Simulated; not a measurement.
# P6_3/mmc (COD entry) MoS2, displaced supercell (54 atoms) in motion

Aim: follow P6_3/mmc (COD entry) MoS2, displaced supercell (54 atoms) for a short time with forces from DFT, then look at structure and electrons in the last frame.

Method: Kohn-Sham DFT, RPBE, PAW (set soft_2), plane waves.

The database entry behind the starting cell differs from later determinations by our own check (about 0.3 % long), so it need not match the best structure at ambient conditions.

## 1. The structure

The cell holds 54 atoms: 18 Mo and 36 S. Its edges and angles: a = 9.507 Å, b = 9.507 Å, c = 12.324 Å, α = 90.0°, β = 90.0°, γ = 120.0°. It derives from MoS2 (P6_3/mmc, COD entry), repeated 3×3×1. P6_3/mmc (COD entry) MoS2 (cell 3.169, 3.169, 12.32, 90, 90, 120), 3 x 3 x 1 conventional cells; every coordinate displaced by a Gaussian of 0.05 Å.

Limits known from the start: The main run has no spin polarisation, so moments on Mo can't form in it, and no Hubbard term.

## 2. Dynamics at 600 K

A Langevin thermostat couples each atom to a heat bath, at the price of damped dynamics. The time step is 2.0 fs.

File input.yaml:

```yaml
crystal:
  lattice:
    - [9.507, 0.0, 0.0]
    - [-4.7535, 8.2333, 0.0]
    - [0.0, 0.0, 12.324]
  atoms:
    - { symbol: Mo, position: [0.11555, 0.22039, 0.24668] }
    - { symbol: Mo, position: [0.21611, 0.10493, 0.74229] }
    - { symbol: S, position: [0.11129, 0.21246, 0.62653] }
    - { symbol: S, position: [0.21775, 0.10983, 0.12242] }
    - { symbol: S, position: [0.22999, 0.11987, 0.36974] }
    - { symbol: S, position: [0.11085, 0.22536, 0.87292] }
    - { symbol: Mo, position: [0.11588, 0.55642, 0.25162] }
    - { symbol: Mo, position: [0.22022, 0.44294, 0.74702] }
    - { symbol: S, position: [0.11933, 0.56237, 0.61963] }
    - { symbol: S, position: [0.22793, 0.4518, 0.12029] }
    - { symbol: S, position: [0.23737, 0.45592, 0.37574] }
    - { symbol: S, position: [0.11747, 0.56176, 0.87984] }
    - { symbol: Mo, position: [0.1219, 0.89776, 0.241] }
    - { symbol: Mo, position: [0.21567, 0.7673, 0.75161] }
    - { symbol: S, position: [0.10152, 0.89054, 0.61902] }
    - { symbol: S, position: [0.21637, 0.77436, 0.12565] }
    - { symbol: S, position: [0.2227, 0.78483, 0.37467] }
    - { symbol: S, position: [0.12112, 0.89035, 0.87445] }
    - { symbol: Mo, position: [0.43954, 0.21912, 0.24611] }
    - { symbol: Mo, position: [0.55798, 0.11243, 0.7553] }
    - { symbol: S, position: [0.45054, 0.2198, 0.61994] }
    - { symbol: S, position: [0.54615, 0.10283, 0.12901] }
    - { symbol: S, position: [0.55516, 0.09859, 0.3757] }
    - { symbol: S, position: [0.44225, 0.21802, 0.87305] }
    - { symbol: Mo, position: [0.439, 0.54613, 0.25847] }
    - { symbol: Mo, position: [0.5569, 0.44112, 0.7485] }
    - { symbol: S, position: [0.45419, 0.55787, 0.62762] }
    - { symbol: S, position: [0.55207, 0.44575, 0.12827] }
    - { symbol: S, position: [0.55235, 0.44823, 0.37869] }
    - { symbol: S, position: [0.44488, 0.55522, 0.87705] }
    - { symbol: Mo, position: [0.45446, 0.89271, 0.24974] }
    - { symbol: Mo, position: [0.55912, 0.76845, 0.75148] }
    - { symbol: S, position: [0.44096, 0.88563, 0.62123] }
    - { symbol: S, position: [0.5441, 0.77359, 0.12084] }
    - { symbol: S, position: [0.54609, 0.77977, 0.37377] }
    - { symbol: S, position: [0.44614, 0.88466, 0.87597] }
    - { symbol: Mo, position: [0.77444, 0.21438, 0.25261] }
    - { symbol: Mo, position: [0.89209, 0.10986, 0.7501] }
    - { symbol: S, position: [0.7806, 0.22696, 0.61782] }
    - { symbol: S, position: [0.89674, 0.11452, 0.11993] }
    - { symbol: S, position: [0.88979, 0.11815, 0.36387] }
    - { symbol: S, position: [0.77209, 0.21965, 0.87929] }
    - { symbol: Mo, position: [0.78288, 0.55852, 0.25555] }
    - { symbol: Mo, position: [0.88743, 0.43526, 0.74933] }
    - { symbol: S, position: [0.78076, 0.55154, 0.62593] }
    - { symbol: S, position: [0.88865, 0.44047, 0.12176] }
    - { symbol: S, position: [0.88241, 0.44779, 0.37807] }
    - { symbol: S, position: [0.7719, 0.54269, 0.87748] }
    - { symbol: Mo, position: [0.77024, 0.88535, 0.25037] }
    - { symbol: Mo, position: [0.89364, 0.77786, 0.74825] }
    - { symbol: S, position: [0.78462, 0.89407, 0.62285] }
    - { symbol: S, position: [0.88627, 0.77704, 0.12669] }
    - { symbol: S, position: [0.89468, 0.7759, 0.3761] }
    - { symbol: S, position: [0.77316, 0.88302, 0.87543] }
kpoints:
  mp_grid: { grid: [1, 1, 1] }
hamiltonian:
  xc: rpbe
scf:
  occupations: { method: fermi_dirac, width: 0.05 }
output:
  forces: true
md:
  timestep: 2.0
  n_steps: 87
  ensemble: nvt_langevin
  temperature: 600
  initial_velocities: maxwell_boltzmann
  seed: 1784
```

Run with:

```sh
> dft run input.yaml --threads 8 --pin off --max-ram 15872MiB --backend cpu --events-out ev --progress --plain --runs-dir out
```

Numbers of over 12 decimals in the logs are rounded to 6 here.

The log of the run:

```text
Warning: md: disabling space-group detection — thermal motion breaks the input geometry's symmetry, so no spatial operation reduces the k-mesh or symmetrises the density; time reversal is kept, so that k and −k are solved as one point where they differ and the mesh holds both, and exact exchange and, on two spinor components, a DFT+U term hold to it where the run has them: [...]
Engine: dft, aarch64-unknown-linux-gnu
Pseudopotentials: kind: paw
Pseudopotential: Mo, paw, valence charge 14, recommended cutoff 420 eV (normal), Mo.paw
Pseudopotential: S, paw, valence charge 6, recommended cutoff 420 eV (normal), S.paw
Functional definition: RPBE
  parameter kappa = 0.804
  parameter beta = 0.066725
  exchange = rpbe_x(kappa = kappa, mu = beta*pi^2/3)
  correlation = pbe_c(beta = beta)
Crystal: 54 atoms, lattice volume = 964.649 Å³
Basis set: ecut = 420 eV, 18809 PW (Γ), exchange–correlation on 128×128×180 points (8 copies of the dense FFT grid, shifted against one another)
Bands: 288, of which v1, the nominal top of the filled ones, is band 234 counted from 1 (233 counted from 0)
Symmetry: 1 space group operations
k-points: 1
Non-local potential: Mo, projectors of the file, l = 0: 3, l = 1: 2, l = 2: 2, l = 3: 1
Non-local potential: S, projectors of the file, l = 0: 2, l = 1: 2, l = 2: 2
PAW form: soft (Blöchl's): semilocal exchange-correlation on the pseudo side does not see the compensation charge
PAW frozen core: Mo, regenerated for the run's functional, and the local potential with it (the file was generated under x = pbe(κ = 0.804, μ = 0.219515), c = pbe(β = 0.066725))
PAW frozen core: S, regenerated for the run's functional, and the local potential with it (the file was generated under x = pbe(κ = 0.804, μ = 0.219515), c = pbe(β = 0.066725))
PAW one-centre angular grid: Mo, 590 points (default); XC on 64 Gauss nodes
PAW one-centre angular grid: S, 110 points (default); XC on 64 Gauss nodes
Initial density: superposition of atomic densities (neutral atoms: chi_scale 0, normalization atom), corrected by the library's trained network
Initial wavefunctions: pseudopotential atomic-orbital guess
Functional: x = rpbe, c = pbe(β = 0.066725)
SCF iter   1: F=—  HF=-121974.686314 eV  |F-HF|=—  |Δ(HF+E_count)|=         —  Δρ=8.90e-3  dr2=1.04e0  ethr=1.77e-3  ⟨swp⟩=6.0  Hψ=1098  notcnv=0
preconditioner: auto → Resta (q_TF=auto, 2.418 Å⁻¹)  ε∞=8.7  [insulator: Δε(μ)=0.818 eV  Ē_g=7.780 eV  σ=0.050 eV  W_gap=1.00  n_scr=224 (ndim 8)  ℏωp=21.5 eV  f_vac=0.018  D(μ)=0.03/eV (n_scr^D=0)  ε∞_Penn≈8.7]
SCF iter   2: F=—  HF=-121974.660960 eV  |F-HF|=—  |Δ(HF+E_count)|=   2.54e-2  Δρ=4.55e-3  dr2=1.48e-1  ethr=2.22e-4  ⟨swp⟩=3.0  Hψ=522  notcnv=0  defer=25
SCF iter   3: F=—  HF=-121974.678028 eV  |F-HF|=—  |Δ(HF+E_count)|=   1.71e-2  Δρ=2.56e-3  dr2=3.45e-2  ethr=3.16e-5  ⟨swp⟩=2.0  Hψ=380  notcnv=0  defer=25
SCF iter   4: F=—  HF=-121974.702976 eV  |F-HF|=—  |Δ(HF+E_count)|=   2.49e-2  Δρ=1.46e-3  dr2=4.16e-2  ethr=7.38e-6  ⟨swp⟩=2.0  Hψ=390  notcnv=0  defer=25
SCF iter   5: F=—  HF=-121974.702104 eV  |F-HF|=—  |Δ(HF+E_count)|=   8.72e-4  Δρ=3.27e-4  dr2=1.10e-3  ethr=7.38e-6  ⟨swp⟩=2.0  Hψ=335  notcnv=0  defer=25
SCF iter   6: F=—  HF=-121974.703012 eV  |F-HF|=—  |Δ(HF+E_count)|=   9.07e-4  Δρ=1.78e-4  dr2=8.11e-4  ethr=2.36e-7  ⟨swp⟩=2.0  Hψ=425  notcnv=0  defer=25
SCF iter   7: F=—  HF=-121974.702984 eV  |F-HF|=—  |Δ(HF+E_count)|=   2.75e-5  Δρ=7.31e-5  dr2=1.32e-4  ethr=1.73e-7  ⟨swp⟩=2.0  Hψ=388  notcnv=0  defer=25
SCF iter   8: F=—  HF=-121974.703042 eV  |F-HF|=—  |Δ(HF+E_count)|=   5.80e-5  Δρ=3.58e-5  dr2=2.90e-5  ethr=2.82e-8  ⟨swp⟩=2.0  Hψ=389  notcnv=0  defer=25
SCF iter   9: F=—  HF=-121974.705689 eV  |F-HF|=—  |Δ(HF+E_count)|=   2.65e-3  Δρ=3.54e-5  dr2=3.13e-5  ethr=6.20e-9  ⟨swp⟩=2.0  Hψ=450  notcnv=0  defer=25
SCF iter  10: F=—  HF=-121974.705689 eV  |F-HF|=—  |Δ(HF+E_count)|=   4.10e-7  Δρ=1.13e-5  dr2=3.20e-6  ethr=6.20e-9  ⟨swp⟩=2.0  Hψ=388  notcnv=0  defer=25
SCF iter  11: F=—  HF=-121974.705689 eV  |F-HF|=—  |Δ(HF+E_count)|=   3.05e-7  Δρ=5.93e-6  dr2=7.09e-7  ethr=6.84e-10  ⟨swp⟩=2.0  Hψ=388  notcnv=0  defer=25
SCF iter  12: F=—  HF=-121974.705689 eV  |F-HF|=—  |Δ(HF+E_count)|=   1.46e-7  Δρ=2.98e-6  dr2=1.72e-7  ethr=1.52e-10  ⟨swp⟩=2.0  Hψ=389  notcnv=0  defer=25
SCF iter  13: F=-121974.705689 eV  HF=-121974.705689 eV  |F-HF|=3.57e-9  |Δ(HF+E_count)|=   1.01e-7  Δρ=1.62e-6  dr2=5.12e-8  ethr=1.15e-11  ⟨swp⟩=4.0  Hψ=868  notcnv=0
SCF 1 converged in 13 iterations: F = -121974.705689 eV  dr2 = 5.12e-8
  greatest PAW one-centre occupation: 0.998 electrons in one spin orbital (limit 2), on the Mo atom at site 30 (counted from 0), in its partial waves of l = 0
md step     0: t =     0.00 fs  T =   588.9 K  F+E_penalty+E_count = -121974.70568945 eV  E_kin = 4.110468 eV  (13 SCF iters)
[... from here on, the SCF cycles and remarks between the steps are left out ...]
md step     1: t =     2.00 fs  T =   559.7 K  F+E_penalty+E_count = -121974.54613034 eV  E_kin = 3.906830 eV  (11 SCF iters)
md step     2: t =     4.00 fs  T =   550.5 K  F+E_penalty+E_count = -121974.42885635 eV  E_kin = 3.842443 eV  (11 SCF iters)
md step     3: t =     6.00 fs  T =   536.4 K  F+E_penalty+E_count = -121974.35305516 eV  E_kin = 3.743968 eV  (11 SCF iters)
md step     4: t =     8.00 fs  T =   534.0 K  F+E_penalty+E_count = -121974.32082546 eV  E_kin = 3.727378 eV  (11 SCF iters)
md step     5: t =    10.00 fs  T =   568.3 K  F+E_penalty+E_count = -121974.31800466 eV  E_kin = 3.966869 eV  (8 SCF iters)
md step     6: t =    12.00 fs  T =   595.5 K  F+E_penalty+E_count = -121974.32906611 eV  E_kin = 4.156357 eV  (7 SCF iters)
md step     7: t =    14.00 fs  T =   608.2 K  F+E_penalty+E_count = -121974.35502558 eV  E_kin = 4.245336 eV  (7 SCF iters)
md step     8: t =    16.00 fs  T =   585.2 K  F+E_penalty+E_count = -121974.39027446 eV  E_kin = 4.084474 eV  (8 SCF iters)
md step     9: t =    18.00 fs  T =   602.8 K  F+E_penalty+E_count = -121974.42400433 eV  E_kin = 4.207814 eV  (8 SCF iters)
md step    10: t =    20.00 fs  T =   582.3 K  F+E_penalty+E_count = -121974.44308094 eV  E_kin = 4.064664 eV  (11 SCF iters)
md step    11: t =    22.00 fs  T =   612.6 K  F+E_penalty+E_count = -121974.43312539 eV  E_kin = 4.275762 eV  (7 SCF iters)
md step    12: t =    24.00 fs  T =   584.2 K  F+E_penalty+E_count = -121974.39972946 eV  E_kin = 4.077685 eV  (8 SCF iters)
md step    13: t =    26.00 fs  T =   571.7 K  F+E_penalty+E_count = -121974.35934605 eV  E_kin = 3.990350 eV  (7 SCF iters)
md step    14: t =    28.00 fs  T =   572.9 K  F+E_penalty+E_count = -121974.31682203 eV  E_kin = 3.998724 eV  (8 SCF iters)
md step    15: t =    30.00 fs  T =   586.7 K  F+E_penalty+E_count = -121974.29042017 eV  E_kin = 4.094949 eV  (8 SCF iters)
md step    16: t =    32.00 fs  T =   583.6 K  F+E_penalty+E_count = -121974.27164394 eV  E_kin = 4.073597 eV  (7 SCF iters)
md step    17: t =    34.00 fs  T =   569.2 K  F+E_penalty+E_count = -121974.27328795 eV  E_kin = 3.973082 eV  (8 SCF iters)
md step    18: t =    36.00 fs  T =   545.7 K  F+E_penalty+E_count = -121974.30678659 eV  E_kin = 3.808710 eV  (7 SCF iters)
md step    19: t =    38.00 fs  T =   542.0 K  F+E_penalty+E_count = -121974.33662548 eV  E_kin = 3.783282 eV  (8 SCF iters)
md step    20: t =    40.00 fs  T =   498.9 K  F+E_penalty+E_count = -121974.34793422 eV  E_kin = 3.482118 eV  (11 SCF iters)
md step    21: t =    42.00 fs  T =   520.7 K  F+E_penalty+E_count = -121974.34761461 eV  E_kin = 3.634252 eV  (7 SCF iters)
md step    22: t =    44.00 fs  T =   529.8 K  F+E_penalty+E_count = -121974.33228840 eV  E_kin = 3.698185 eV  (8 SCF iters)
md step    23: t =    46.00 fs  T =   513.2 K  F+E_penalty+E_count = -121974.32423798 eV  E_kin = 3.582280 eV  (7 SCF iters)
[...]
md step    80: t =   160.00 fs  T =   529.0 K  F+E_penalty+E_count = -121974.57265069 eV  E_kin = 3.692279 eV  (11 SCF iters)
md step    81: t =   162.00 fs  T =   537.2 K  F+E_penalty+E_count = -121974.48696582 eV  E_kin = 3.749517 eV  (7 SCF iters)
md step    82: t =   164.00 fs  T =   518.3 K  F+E_penalty+E_count = -121974.42857654 eV  E_kin = 3.617642 eV  (7 SCF iters)
md step    83: t =   166.00 fs  T =   503.2 K  F+E_penalty+E_count = -121974.39315868 eV  E_kin = 3.512062 eV  (8 SCF iters)
md step    84: t =   168.00 fs  T =   498.0 K  F+E_penalty+E_count = -121974.36877070 eV  E_kin = 3.475870 eV  (7 SCF iters)
md step    85: t =   170.00 fs  T =   517.4 K  F+E_penalty+E_count = -121974.35494577 eV  E_kin = 3.611586 eV  (8 SCF iters)
md step    86: t =   172.00 fs  T =   544.9 K  F+E_penalty+E_count = -121974.33397698 eV  E_kin = 3.803214 eV  (7 SCF iters)
md step    87: t =   174.00 fs  T =   534.8 K  F+E_penalty+E_count = -121974.32429267 eV  E_kin = 3.732583 eV  (11 SCF iters)
NSCF: frozen V_eff on 1 k-points
the band table was solved once a step of the walk had ended and its energy, with any forces and stress, was formed, with the checks that follow a solve (925 applications of the Hamiltonian). They found nothing against the state; the energy, forces and stress were not computed again (output.eigenvalues in the input reference)
SCF converged after 11 iterations
Free energy (F): -121974.324293 eV
Harris-Foulkes:  -121974.324293 eV  (|F-HF|=5.79e-9)
Internal energy: -121974.323783 eV  (E = F + TS)
E sigma→0 (E₀):  -121974.324038 eV
Entropy (-TS):   -0.000510 eV (-0.009 meV/atom)
Fermi energy:    11.434106 eV
--- Per-component energies (eV) ---
  E_band       = -2759.606583
  E_kinetic    = 11827.870253
  E_local      = -35646.817665  (includes V_loc(G=0)·N_el)
  E_nonlocal   = 3560.506123
  E_hartree    = 13765.758758
  E_xc         = -6828.393843
  E_vxc        = -7294.376730  (∫ρ·V_xc dr)
  E_paw        = -79468.481496  (= ΣΔE_a)
  E_vpaw       = -2738.303712  (= ΣTr[D̂ρ^β])
  E_aug_tail   = 0.000852  (compensation charges beyond the density's cutoff)
  E_ewald      = -29181.810821
  E_core_change = -2.955942  (= ΣΔE_core)
  E_smearing   = -0.000510  (= −TS)
  E_closure    = -0.000000  (closes the sum)
  Σ components = -121974.324293   (vs F -121974.324293, Δ=0.00e0)
--- Forces (eV/Å), atoms counted from 1 ---
  atom   1  Mo     1.94991798    -0.26931610     1.33080213
  atom   2  Mo     1.19235561     1.12086130    -1.21205957
  atom   3  S     -0.21285517    -0.13015608     0.69056546
  atom   4  S     -0.70101074    -0.59202790    -0.82115332
  atom   5  S     -0.26548310    -0.08315728    -2.17678612
  atom   6  S     -1.23815722     0.04512312     0.61547430
  atom   7  Mo    -1.27397969    -1.31565409     1.69571667
  atom   8  Mo     2.17607712    -0.24854501    -0.60068264
  atom   9  S      0.07491937    -0.30043212     0.59971685
  atom  10  S     -0.12729130     0.08703813     0.12391350
  atom  11  S     -0.39803044     1.08624885     0.69273863
  atom  12  S     -0.37705673    -1.04781412     1.36236249
  atom  13  Mo     0.17833633     0.27674602     3.16942274
  atom  14  Mo    -0.31779645     0.30957754    -0.88525271
[...]
atom  53  S      1.40744551     1.23369437     0.82402766
  atom  54  S     -1.31480027    -0.70032280    -0.41041968
  max |Σ_I F_I| component: 1.90e-6 eV/Å
--- Band table (eV) ---
  k-point 0: bands = ["-50.4492", "-50.4346", "-50.4230", "-50.4127", [... 272 levels ...], "13.6611", "13.7327", "13.8197", "13.8663", "13.8884", "13.9352", "13.9887", "14.0585", "14.1306", "14.1393", "14.1646", "14.2384"]
--- MD trajectory: 87 steps, t = 0.0 → 174.0 fs ---
  final state: T = 534.8 K   F+E_penalty+E_count = -121974.32429267 eV   E_kin = 3.732583 eV
```

Run time: 4.2 min. Hardware: 8 threads of Arm Neoverse V2, shared host; peak memory 1.3 GiB; 30 min of CPU time.

Reading the cycles: dr2 is the Hartree energy of the density residual (eV), the measure of convergence; HF is the Harris–Foulkes estimate of the energy, which meets the free energy F at convergence.

The program notes that it switched symmetry off.

The trajectory, sampled:

| time (fs) | T (K) | potential (meV/atom) |
| --- | --- | --- |
| 0.0 | 589 | 0.0 |
| 12.0 | 595 | 7.0 |
| 24.0 | 584 | 5.7 |
| 34.0 | 569 | 8.0 |
| 46.0 | 513 | 7.1 |
| 58.0 | 535 | 6.9 |
| 70.0 | 453 | 14.6 |
| 82.0 | 515 | 8.5 |
| 92.0 | 513 | 1.3 |
| 104.0 | 507 | 1.4 |
| 116.0 | 466 | 9.2 |
| 128.0 | 474 | 7.1 |
| 140.0 | 546 | -1.0 |
| 150.0 | 583 | -4.0 |
| 162.0 | 537 | 4.1 |
| 174.0 | 535 | 7.1 |

Mean square displacement from the first frame to the last: Mo 0.012 Å², S 0.027 Å².

Mean square displacement against time lag:

| time lag (fs) | Mo (Å²) | S (Å²) |
| --- | --- | --- |
| 2.0 | 5.2e-5 | 1.6e-4 |
| 4.0 | 2.1e-4 | 6.5e-4 |
| 8.0 | 8.1e-4 | 0.00252 |
| 12.0 | 0.00175 | 0.00544 |
| 16.0 | 0.00297 | 0.00919 |
| 18.0 | 0.00365 | 0.0113 |
| 22.0 | 0.00513 | 0.0158 |
| 26.0 | 0.00668 | 0.0204 |
| 30.0 | 0.00821 | 0.0249 |
| 34.0 | 0.00968 | 0.0290 |
| 36.0 | 0.0104 | 0.0309 |
| 40.0 | 0.0116 | 0.0341 |
| 44.0 | 0.0127 | 0.0364 |
| 48.0 | 0.0137 | 0.0380 |
| 52.0 | 0.0144 | 0.0387 |
| 54.0 | 0.0147 | 0.0387 |
| 58.0 | 0.0152 | 0.0382 |
| 62.0 | 0.0156 | 0.0372 |
| 66.0 | 0.0159 | 0.0356 |
| 70.0 | 0.0160 | 0.0337 |
| 72.0 | 0.0161 | 0.0327 |
| 76.0 | 0.0162 | 0.0308 |
| 80.0 | 0.0163 | 0.0289 |
| 84.0 | 0.0164 | 0.0273 |
| 88.0 | 0.0165 | 0.0261 |

Over the second half of 174 fs the temperature averages 516 K with swings of 42 K r.m.s. From first frame to last S has the largest mean square displacement, 0.027 Å² at the end; the farthest move is 0.25 Å. The run spans 0.17 ps, too short for its means to be equilibrium values.

## 3. Structure statistics late in the run

The g(r) is a mean over the second half; what follows it is taken at the last frame.

Density 4.96 g/cm³, 17.86 Å³ an atom.

Mean of 16 frames. g(r), total and by pair (bins of 0.2 Å):

| r (Å) | total | S-S | S-Mo | Mo-Mo |
| --- | --- | --- | --- | --- |
| 2.20 | 0.26 | 0.00 | 0.58 | 0.00 |
| 2.40 | 4.25 | 0.00 | 9.55 | 0.00 |
| 2.60 | 0.41 | 0.00 | 0.93 | 0.00 |
| 2.80 | 0.02 | 0.04 | 0.00 | 0.00 |
| 3.00 | 1.19 | 2.23 | 0.00 | 1.79 |
| 3.20 | 3.19 | 4.53 | 0.00 | 10.62 |
| 3.40 | 0.70 | 1.48 | 0.00 | 0.36 |
| 3.60 | 0.70 | 1.57 | 0.01 | 0.00 |
| 3.80 | 0.44 | 0.17 | 0.82 | 0.00 |
| 4.00 | 1.26 | 0.00 | 2.83 | 0.00 |
| 4.20 | 0.24 | 0.15 | 0.38 | 0.00 |
| 4.40 | 1.04 | 2.22 | 0.12 | 0.00 |
| 4.60 | 0.87 | 1.24 | 0.73 | 0.00 |
| 4.80 | 0.54 | 0.94 | 0.27 | 0.00 |
| 5.00 | 1.25 | 0.10 | 2.71 | 0.00 |
| 5.20 | 0.98 | 0.10 | 2.09 | 0.06 |
| 5.40 | 1.08 | 1.12 | 0.75 | 2.29 |
| 5.60 | 2.26 | 1.73 | 2.89 | 1.86 |
| 5.80 | 0.70 | 1.06 | 0.50 | 0.04 |
| 6.00 | 0.06 | 0.15 | 0.00 | 0.00 |
| 6.20 | 0.77 | 1.43 | 0.00 | 1.20 |
| 6.40 | 1.70 | 2.74 | 0.01 | 4.31 |
| 6.60 | 0.58 | 0.51 | 0.61 | 0.78 |
| 6.80 | 0.87 | 0.08 | 1.88 | 0.02 |
| 7.00 | 0.97 | 1.14 | 0.91 | 0.60 |
| 7.20 | 1.84 | 1.98 | 1.74 | 1.71 |
| 7.40 | 0.63 | 0.55 | 0.82 | 0.18 |
| 7.60 | 0.44 | 0.20 | 0.73 | 0.26 |

Bonds by pair of elements; cutoffs follow the first minimum of g(r), held within bounds set by covalent radii, and pairs that aren't listed don't count as bonded:

| pair A-B | cutoff (Å) | bonds | mean length (Å) | spread (Å) | shortest (Å) | B about A | A about B |
| --- | --- | --- | --- | --- | --- | --- | --- |
| S-Mo | 2.93 | 108 | 2.40 | 0.07 | 2.25 | 3 | 6 |

How many atoms have how many bonded neighbours:

| element | mean | 3 | 6 |
| --- | --- | --- | --- |
| Mo | 6 | 0 | 18 |
| S | 3 | 36 | 0 |

Bond angles, per cent of each kind in bins of 5°:

| angle (°) | S-Mo-S | Mo-S-Mo |
| --- | --- | --- |
| 70–75 | 0.7 | 0.0 |
| 75–80 | 15.2 | 19.4 |
| 80–85 | 33.3 | 62.0 |
| 85–90 | 10.7 | 18.5 |
| 90–95 | 0.0 | 0.0 |
| 95–100 | 0.0 | 0.0 |
| 100–105 | 0.0 | 0.0 |
| 105–110 | 0.0 | 0.0 |
| 110–115 | 0.0 | 0.0 |
| 115–120 | 0.0 | 0.0 |
| 120–125 | 0.0 | 0.0 |
| 125–130 | 2.2 | 0.0 |
| 130–135 | 18.5 | 0.0 |
| 135–140 | 17.4 | 0.0 |
| 140–145 | 1.8 | 0.0 |

Bond angles (no mean is given where the spread exceeds 20°):

| angle | count | mean (°) | spread (°) |
| --- | --- | --- | --- |
| S-Mo-S | 270 | - | - |
| Mo-S-Mo | 108 | 82.5 | 2.7 |

Rings of the network by King's shortest-path rule, up to 12 atoms, one path for each pair of neighbours; H, halogens, alkali and alkaline-earth atoms are left out, and the last column divides by all other atoms, bonded or not:

| ring size (atoms) | rings | per network atom |
| --- | --- | --- |
| 4 | 54 | 1 |
| 6 | 126 | 2.33 |

First main peaks of g(r), for some of the pairs, lie near 3.16 Å (S-S), 2.41 Å (S-Mo) and 3.17 Å (Mo-Mo). With the cutoffs above, all Mo atoms have 6 and all S atoms have 3 bonded neighbours. Rings of 6 atoms are the most common (70 % of those counted); sizes run from 4 to 6.

[end of part 1 of 2]

[Logs are printed without paths, hosts, clocks, repeated set-up lines and the standing remarks that a program may print on its own settings, such as how far it seeks lower states.]

[Hosts, paths, dates, database ids (printed as entryN), source tags and the programs' standing remarks are cut or masked in the printed files.]
